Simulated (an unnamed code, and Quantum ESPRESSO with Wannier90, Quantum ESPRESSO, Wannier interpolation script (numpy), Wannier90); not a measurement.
## Ru in the unnamed code and in Quantum ESPRESSO with Wannier90

The same cell of Ru goes through two programs. Which numbers are robust?

Main program and level: unnamed code, and Quantum ESPRESSO with Wannier90; PBE, plane waves, spinors with spin–orbit coupling; Wannier interpolation.

Most raw output is cut from this account.

## 1. The starting structure

The structure is hexagonal, space group P6_3/mmc (No. 194). The conventional cell has a = 2.706 Å, b = 2.706 Å, c = 4.282 Å, α = 90.00°, β = 90.00°, γ = 120.00°. Ru has 12 Ru at 2.65 to 2.71 Å nearest.

Structure file:

```cif
data_structure
_symmetry_space_group_name_H-M 'P6_3/mmc'
_symmetry_Int_Tables_number 194
_cell_length_a 2.7058
_cell_length_b 2.7058
_cell_length_c 4.2819
_cell_angle_alpha 90.000
_cell_angle_beta 90.000
_cell_angle_gamma 120.000
_cell_volume 27.15
loop_
_atom_site_label
_atom_site_type_symbol
_atom_site_symmetry_multiplicity
_atom_site_Wyckoff_symbol
_atom_site_fract_x
_atom_site_fract_y
_atom_site_fract_z
_atom_site_occupancy
Ru1 Ru 2 c 0.33333 0.66667 0.25000 1
```

The cell is taken from the Crystallography Open Database. 

## 2. SCF on spinors, the unnamed code

Without spin–orbit coupling the spin Hall conductivity of a non-magnetic crystal vanishes, so the run uses two-component states. It also sets the energy scale for the windows of the Wannier step. A path through the zone is solved too, as a test for the model.

The input, input.yaml:

```yaml
crystal:
  lattice:
    - [2.7058, 0.0, 0.0]
    - [-1.3529, 2.3432915376, 0.0]
    - [0.0, 0.0, 4.2819]
  atoms:
    - { symbol: Ru, position: [0.3333333333, 0.6666666667, 0.25] }
    - { symbol: Ru, position: [0.6666666667, 0.3333333333, 0.75] }
kpoints:
  mp_grid: { grid: [9, 9, 5] }
  band_path:
    path:
      - [0.0, 0.0, 0.0]
      - [0.5, 0.0, 0.0]
      - [0.3333333333, 0.3333333333, 0.0]
      - [0.0, 0.0, 0.0]
      - [0.0, 0.0, 0.5]
      - [0.5, 0.0, 0.5]
    npoints: 15
scf:
  occupations: { method: fermi_dirac, width: 0.05 }
  n_extra_bands: 22
  max_iter: 120
hamiltonian:
  xc: pbe
  pseudopotentials: { kind: nc_fr }
magnetization:
  noncollinear: true
  spin_orbit: true
basis:
  ecutwfc: 910.0
output:
  write_bands: true
  eigenvalues: true
checkpoint:
  write: ck
```

Command:

```console
> dft run input.yaml --threads 2 --pin off --max-ram 6144MiB --backend cpu --events-out ev --progress --plain --runs-dir out
```

It took 56 s on 2 threads of Arm Neoverse N1, shared host; peak memory 0.54 GiB.

Read from the output:

```yaml
fermi_energy: 23.82 eV
```

The run, held to time reversal, converged; its Fermi energy lies at 23.82 eV on this program's zero.

The cutoff lies under the one recommended for these potentials, to save time; total energies need not be converged at it.

## 3. Overlaps and projections

Hall sums need up to millions of k-points, far too many to solve directly. Wannier functions carry the Hamiltonian from a coarse mesh to any point. States in the frozen window are kept exactly on the mesh, and the wide outer window gives the s and p orbitals states to project on.

Trial orbitals: Ru 5s, Ru 5p and Ru 4d (36 spinor functions). The windows are counted from the Fermi energy of the run before: outer to 43.7 eV above it, frozen to 3.0 eV.

input.yaml, the sections that differ from step 2:

```yaml
kpoints:
  mp_grid: { grid: [9, 9, 5] }
checkpoint:
  read: ck
  post_process_only: true
output:
  wannier:
    kmesh: [6, 6, 3]
    projections:
      - { species: Ru, l: s, shell: 5 }
      - { species: Ru, l: p, shell: 5 }
      - { species: Ru, l: d, shell: 4 }
    seedname: w
    disentanglement: { window: [15.58, 67.54], frozen_window: [15.58, 26.82] }
# crystal, scf, hamiltonian, magnetization, basis: as in step 2
```

Run time: 86 s. Hardware: 2 threads; peak memory 0.81 GiB; 2.8 min of CPU time.

The run warns that some states missed the solver's threshold; the test on the path below shows whether that reached the model.

The run wrote the overlaps, projections and energies for the next step.

## 4. Sums over the zone

The spin Berry curvature peaks sharply where spin–orbit coupling splits states near the Fermi energy, so the sum is repeated on finer meshes, and a temperature smooths the occupation step.

A script picks the subspace from the projections, lowers the spread by a short descent, and takes spin and orbital operators from the orthonormalised projections. Pairs of states closer than 0.02 eV are damped in the spin and orbital sums (the key broadening serves the optics alone). Meshes are rounded to multiples of the Wannier mesh, and the results are averaged over the point group, which imposes its zeros and equalities. The tops of the windows are set anew from the energies on the Wannier mesh. 

The input, berry.in:

```
seed = w
model = projections
fermi_energy = 23.81666
temperature = 300
threads = 2
electrons = 16
meshes = 24 24 12  54 54 27  78 78 39
reduce_mesh = true
outer_window = 15.58 66.16
frozen_window = 15.58 26.82
subspace_iterations = 15
spread_steps = 150
start = atomic
broadening = 0.2
bands_file = bands.tsv
path = 0 0 0  0.5 0 0  0.33333333 0.33333333 0  0 0 0  0 0 0.5  0.5 0 0.5
check_window = 1.5
```

Command:

```console
> python berry.py berry.in
```

It took 2.4 min on 2 threads; peak memory 0.51 GiB.

Counting electrons on the dense mesh moves the Fermi energy by -85 meV from the typed one; the mesh and smearing of the self-consistent run and the miss of the model all enter. All sums of the script use the moved value.

The model follows the run's bands within 1.5 eV of the Fermi energy to 21 meV r.m.s. and 146 meV at worst, inside the 50 and 400 meV that were set as limits.

On the meshes from coarse to fine the spin Hall component z:xy at 300 K reads 0, 51 and 51 (hbar/e) S/cm. The last step changes it by about 2 %.

T = 300 K, mesh [78, 78, 39]. The spin Hall conductivity by shift of the Fermi energy, zero at the neutral filling; values in (hbar/e) S/cm:

```csv
shift of the Fermi energy (eV),z:xy,x:yz,y:zx
-1.50,-228,-117,-240
-1.40,-209,-176,-296
-1.30,-295,-185,-261
-1.20,-261,-15.1,-106
-1.10,-187,127,-26.6
-1.00,-201,129,-30
-0.90,-258,153,81.1
-0.80,-247,123,97.1
-0.65,-236,145,224
-0.55,-220,96.7,279
-0.45,-198,87.6,270
-0.35,-171,-11.5,154
-0.25,-114,-9.6,131
-0.15,-60.4,11.9,114
-0.05,6,45,111
0.00,50.6,62.4,124
0.05,89.6,80.8,128
0.15,144,102,127
0.25,223,139,144
0.35,240,145,151
0.45,303,202,180
0.55,286,253,217
0.65,341,412,453
0.80,291,500,577
0.90,162,395,544
1.00,19.7,522,612
1.10,128,570,638
1.20,610,618,660
1.30,704,725,801
1.40,795,871,1023
1.50,1020,1066,1299
```

## 5. Self-consistent run, Quantum ESPRESSO

The second program starts from the same cell.

The input, scf.in:

```
&control
  calculation = 'scf', prefix = 'w', outdir = './tmp', pseudo_dir = './pseudo'
/
&system
  ibrav = 0, nat = 2, ntyp = 1
  ecutwfc = 71
  occupations = 'smearing', smearing = 'mp', degauss = 0.009996
  nbnd = 55
  noncolin = .true., lspinorb = .true.
/
&electrons
  conv_thr = 1e-09, mixing_beta = 0.4, mixing_mode = 'local-TF', electron_maxstep = 100
/
CELL_PARAMETERS angstrom
 2.70580000 0.00000000 0.00000000
 -1.35290000 2.34329154 0.00000000
 0.00000000 0.00000000 4.28190000
ATOMIC_SPECIES
 Ru 1.0 Ru.upf
ATOMIC_POSITIONS crystal
 Ru 0.33333333 0.66666667 0.25000000
 Ru 0.66666667 0.33333333 0.75000000
K_POINTS automatic
 9 9 5 0 0 0
```

Command:

```console
> OMP_NUM_THREADS=1 mpirun -n 2 pw.x -nk 2 -in scf.in > scf.out
```

This step gave:

```
Fermi energy : 23.82 eV
```

The run, held to time reversal, converged; its Fermi energy lies at 23.82 eV on this program's zero.

## 6. Non-self-consistent run

This interface needs every point of a uniform mesh, without symmetry, and many empty states for the outer window.

The input, nscf.in:

```
&control
  calculation = 'nscf', prefix = 'w', outdir = './tmp', pseudo_dir = './pseudo', verbosity = 'low'
/
&system
  ibrav = 0, nat = 2, ntyp = 1
  ecutwfc = 71
  occupations = 'smearing', smearing = 'mp', degauss = 0.009996
  nbnd = 90
  noncolin = .true., lspinorb = .true.
  nosym = .true., noinv = .true.
/
&electrons
  conv_thr = 1e-09, mixing_beta = 0.4, mixing_mode = 'local-TF', electron_maxstep = 100, diago_full_acc = .true.
/
CELL_PARAMETERS angstrom
 2.70580000 0.00000000 0.00000000
 -1.35290000 2.34329154 0.00000000
 0.00000000 0.00000000 4.28190000
ATOMIC_SPECIES
 Ru 1.0 Ru.upf
ATOMIC_POSITIONS crystal
 Ru 0.33333333 0.66666667 0.25000000
 Ru 0.66666667 0.33333333 0.75000000
K_POINTS crystal
108
 0.0000000000 0.0000000000 0.0000000000 0.00925926
 0.0000000000 0.0000000000 0.3333333333 0.00925926
 0.0000000000 0.0000000000 0.6666666667 0.00925926
 ... (the rest of the uniform mesh)
```

Command:

```console
> OMP_NUM_THREADS=1 mpirun -n 2 pw.x -nk 2 -in nscf.in > nscf.out
```

## 7. Overlaps, projections and spin matrices

Overlaps between neighbouring points give spreads and the position operator; the spin matrices serve the spin current.

The input, pw2wan.in:

```
&inputpp
  outdir = './tmp', prefix = 'w', seedname = 'w'
  write_mmn = .true., write_amn = .true., write_spn = .true., spn_formatted = .true.
/
```

Command:

```console
> OMP_NUM_THREADS=1 mpirun -n 2 pw2wannier90.x -in pw2wan.in > pw2wannier90.out
```

## 8. Wannier90

Wannier90 first disentangles the subspace, then fixes the gauge.

The input, w.win:

```
num_wann = 36
num_bands = 74
exclude_bands = 1-16
dis_win_max = 68.82
dis_froz_max = 26.82
dis_num_iter = 200
dis_conv_tol = 1e-7
dis_mix_ratio = 0.8
num_iter = 200
conv_tol = 1e-6
conv_window = 4
num_print_cycles = 50
guiding_centres = true
spinors = true
spn_formatted = true
write_u_matrices = true
begin projections
f=0.333333,0.666667,0.250000:s;p;d
f=0.666667,0.333333,0.750000:s;p;d
end projections
begin unit_cell_cart
ang
 2.70580000 0.00000000 0.00000000
 -1.35290000 2.34329154 0.00000000
 0.00000000 0.00000000 4.28190000
end unit_cell_cart
begin atoms_frac
Ru 0.33333333 0.66666667 0.25000000
Ru 0.66666667 0.33333333 0.75000000
end atoms_frac
mp_grid = 6 6 3
begin kpoints
 0.0000000000 0.0000000000 0.0000000000
 0.0000000000 0.0000000000 0.3333333333
 0.0000000000 0.0000000000 0.6666666667
 ... (the rest of the uniform mesh)
end kpoints
```

Command:

```console
> OMP_NUM_THREADS=1 mpirun -n 2 wannier90.x w > wannier90.out
```

Wannier90's subspace iteration was stopped at its cap, which is common practice; the check of the interpolation is the first test of the model.

Read from the output:

| Quantity | Value |
| --- | --- |
| gauge-invariant spread | 28.63 Å² |
| diagonal spread | 0.02204 Å² |
| off-diagonal spread | 8.007 Å² |
| total spread | 36.66 Å² |

Interpolated by postw90 (geninterp) along a path through the zone, the model misses the run's bands near the Fermi energy by 14 meV r.m.s. (77 meV at most).

## 9. Berry-phase sums

The same sums are made on Wannier90's model.

A script takes Wannier90's subspace and gauge as they are, with no iterations of its own, and reads the exact spin matrices. Pairs of states closer than 0.02 eV are damped in the spin and orbital sums (the key broadening serves the optics alone). Meshes are rounded to multiples of the Wannier mesh, and the results are averaged over the point group, which imposes its zeros and equalities. 

The input, berry.in:

```
seed = w
model = wannier90
reduce_mesh = true
fermi_energy = 23.82120
temperature = 300
threads = 2
electrons = 16
meshes = 24 24 12  54 54 27  78 78 39
outer_window = 15.53 68.82
frozen_window = 15.53 26.82
broadening = 0.05
```

Command:

```console
> python berry.py berry.in
```

Wall time 97 s (2 threads); peak memory 0.49 GiB.

Counting electrons on the dense mesh moves the Fermi energy by -91 meV from the typed one; the mesh and smearing of the self-consistent run and the miss of the model all enter. All sums of the script use the moved value.

The model follows the run's bands within 1.5 eV of the Fermi energy to 14 meV r.m.s. and 77 meV at worst, inside the 50 and 400 meV that were set as limits.

On the meshes from coarse to fine the spin Hall component z:xy at 300 K reads 6, 63 and 59 (hbar/e) S/cm. The last step changes it by about 7 %.

## 10. The two chains compared

Potentials: norm-conserving in the unnamed code, norm-conserving in Quantum ESPRESSO (the same PseudoDojo files). Cutoffs 910 and 966 eV, self-consistent meshes 9×9×5 and 9×9×5, smearing 0.05 and 0.136 eV.

```csv
quantity,unnamed code,Quantum ESPRESSO
spin Hall conductivity ((hbar/e) S/cm),51,59
"miss along the path near the Fermi energy, r.m.s. (eV)",0.02126,0.0136
```

The runs together, line y:zx. Spin Hall conductivity, y:zx against shift of the Fermi energy, zero at the neutral filling; values in (hbar/e) S/cm:

```csv
shift of the Fermi energy (eV),unnamed code,Quantum ESPRESSO
-1.50,-240,-234
-1.40,-296,-291
-1.35,-304,-291
-1.25,-200,-162
-1.20,-106,-63.7
-1.10,-26.6,-35
-1.00,-30,-23.1
-0.95,17.8,37.5
-0.85,104,154
-0.75,143,323
-0.70,199,426
-0.60,257,377
-0.55,279,328
-0.45,270,277
-0.35,154,125
-0.30,116,99
-0.20,134,114
-0.10,114,120
-0.05,111,120
0.00,124,133
0.05,128,143
0.10,127,142
0.20,140,167
0.30,141,176
0.35,151,175
0.45,180,218
0.55,217,307
0.60,300,404
0.70,580,611
0.75,602,623
0.85,544,519
0.95,590,569
1.00,612,626
1.10,638,665
1.20,660,697
1.25,717,749
1.35,896,918
1.40,1023,1025
1.50,1299,1287
```

## 11. What came out

```yaml
spin_hall_conductivity_dft: 51 (hbar/e) S/cm
spin_hall_conductivity_quantum_espresso: 59 (hbar/e) S/cm
```

**Reading.** The spin Hall conductivities, 51 and 59, differ by 14 % of the larger. In doubt for the unnamed code: the spin Hall value (on the coarsest mesh the averaging over the point group removed a part that isn't small against it). In doubt for Quantum ESPRESSO: the spin Hall value (on the coarsest mesh the averaging over the point group removed a part that isn't small against it). Over the scan the two curves (y:zx) lie furthest apart at a shift of -0.70 eV (199 against 426), which is 17 % of the larger curve's peak. Both models are summed by one script on like meshes, so this tests the states and the Wannier functions, not the sum. The spin operators differ too: projected for the unnamed code, exact for Quantum ESPRESSO. Only the intrinsic part is computed; wherever there are carriers, scattering adds side-jump and skew parts of either sign.

[Logs and program files are shortened in this print: banners, set-up blocks, solver, clock and traceback lines can be left out without a mark of their own.]

[Logs are printed without paths, hosts, clocks, repeated set-up lines and the standing remarks that a program may print on its own settings, such as how far it seeks lower states.]

[Hosts, paths, dates, database ids (printed as entryN), source tags and the programs' standing remarks are cut or masked in the printed files.]

[Where a cell is said to come from a database of computed structures, the database is the Materials Project.]

[Lattice constants of own cells that a recipe calls measured were typed without a cited source.]

[This study's Quantum ESPRESSO runs used version 7.5.]
